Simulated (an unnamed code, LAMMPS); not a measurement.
## Glassy 81SiO2-7Na2O-7CaO-4ZnO (mol %) (78 atoms): a reference run and its variants

Density of this cell: 2.54 g/cm³. The cell holds 78 atoms: 22 Si, 4 Na, 2 Ca, 1 Zn and 49 O. Cell: a = 10.234 Å, b = 10.234 Å, c = 10.234 Å, α = 90.0°, β = 90.0°, γ = 90.0°. 78 atoms (22 Si, 4 Na, 2 Ca, 1 Zn, 49 O) placed at random at 2.4 g/cm³, melted at 4000 K for 10 ps at fixed volume with the Morse and Coulomb pair potential with partial charges (Pedone, Malavasi, Menziani, Cormack and Segre, J. Phys. Chem. B 110, 11780 (2006)). Quenched from 4000 K to 300 K at 100 K/ps and fixed volume, held 10 ps at zero pressure.

Geometry: as in the input.

Reference run: Kohn-Sham DFT, PBE, PAW (set soft_2), plane waves (unnamed code), cutoff 420 eV, Γ point, gaussian smearing of 0.05 eV.

* r.m.s. force component: 1.498 eV/Å
* pressure: 5.6 GPa
* gap (highest filled to lowest empty level): 2.852 eV
* SCF cycles: 9
* time: 3.6 min on 4 threads of Arm Neoverse V1, shared host

**Question.** The same geometry is run again with each of these changes. How far do the results move, and how long does each run take?
- own harder PAW set (930 eV)
- functional revPBE
- spin polarised
- rPW86 exchange with PBE correlation+rVV10
- cutoff 600 eV
- cutoff 300 eV
- functional HSE06
- functional r2SCAN (500 eV)

Each row is set against the plane-wave reference (Kohn-Sham DFT, PBE, PAW (set soft_2), plane waves; r.m.s. force component 1.50 eV/Å). Energies are set beside the reference only for runs with its functional, potentials and electron count. The program adds a Pulay correction for the finite basis to its stress, so pressure follows the cutoff otherwise than in a code without one. Times are for 4 threads of Arm Neoverse V1, shared host. The reference's time includes Bader charges and grids, which some other runs skip.

```csv
run,"Δ force, r.m.s. (meV/Å)",share of r.m.s. force (%),Δ energy (meV/atom),Δ pressure (GPa),Δ gap (eV),cycles,time,host memory (GiB)
reference,-,-,-,-,-,9,3.6 min,1.3
own harder PAW set (930 eV),4.88,0.326,-,-0.0656,3.0e-4,13,53 s,4.1
functional revPBE,48.8,3.25,-,2.40,0.152,10,15 s,1.3
spin polarised §,0.013,9.0e-4,0,0,0,15,23 s,1.9
rPW86 exchange with PBE correlation+rVV10,51.0,3.41,-,-0.470,-0.310,10,23 s,1.7
cutoff 600 eV,0.552,0.0369,-3.92,0.0147,8.0e-4,9,23 s,2.1
cutoff 300 eV,21.7,1.45,302,0.0207,-0.0352,10,9.3 s,0.92
functional HSE06,177,11.8,-,-4.50,1.62,16,3.2 min,2.9
functional r2SCAN (500 eV),137,9.12,-,-4.57,0.507,10,39 s,2.6
```

§ No starting moments were typed, so this run doesn't test for magnetism.

Among the changes of functional, dispersion, potentials or spin set against this reference that can be judged, functional HSE06 moves the forces most, by 177 meV/Å r.m.s. (12 %). Left aside here: spin polarised (0.013 meV/Å). Among numerical settings the force difference runs from 0.55 meV/Å (cutoff 600 eV) to 22 meV/Å (cutoff 300 eV). The gap changes by +1.62 eV with HSE06. 

[Logs are printed without paths, hosts, clocks, repeated set-up lines and the standing remarks that a program may print on its own settings, such as how far it seeks lower states.]

[Hosts, paths, dates, database ids (printed as entryN), source tags and the programs' standing remarks are cut or masked in the printed files.]
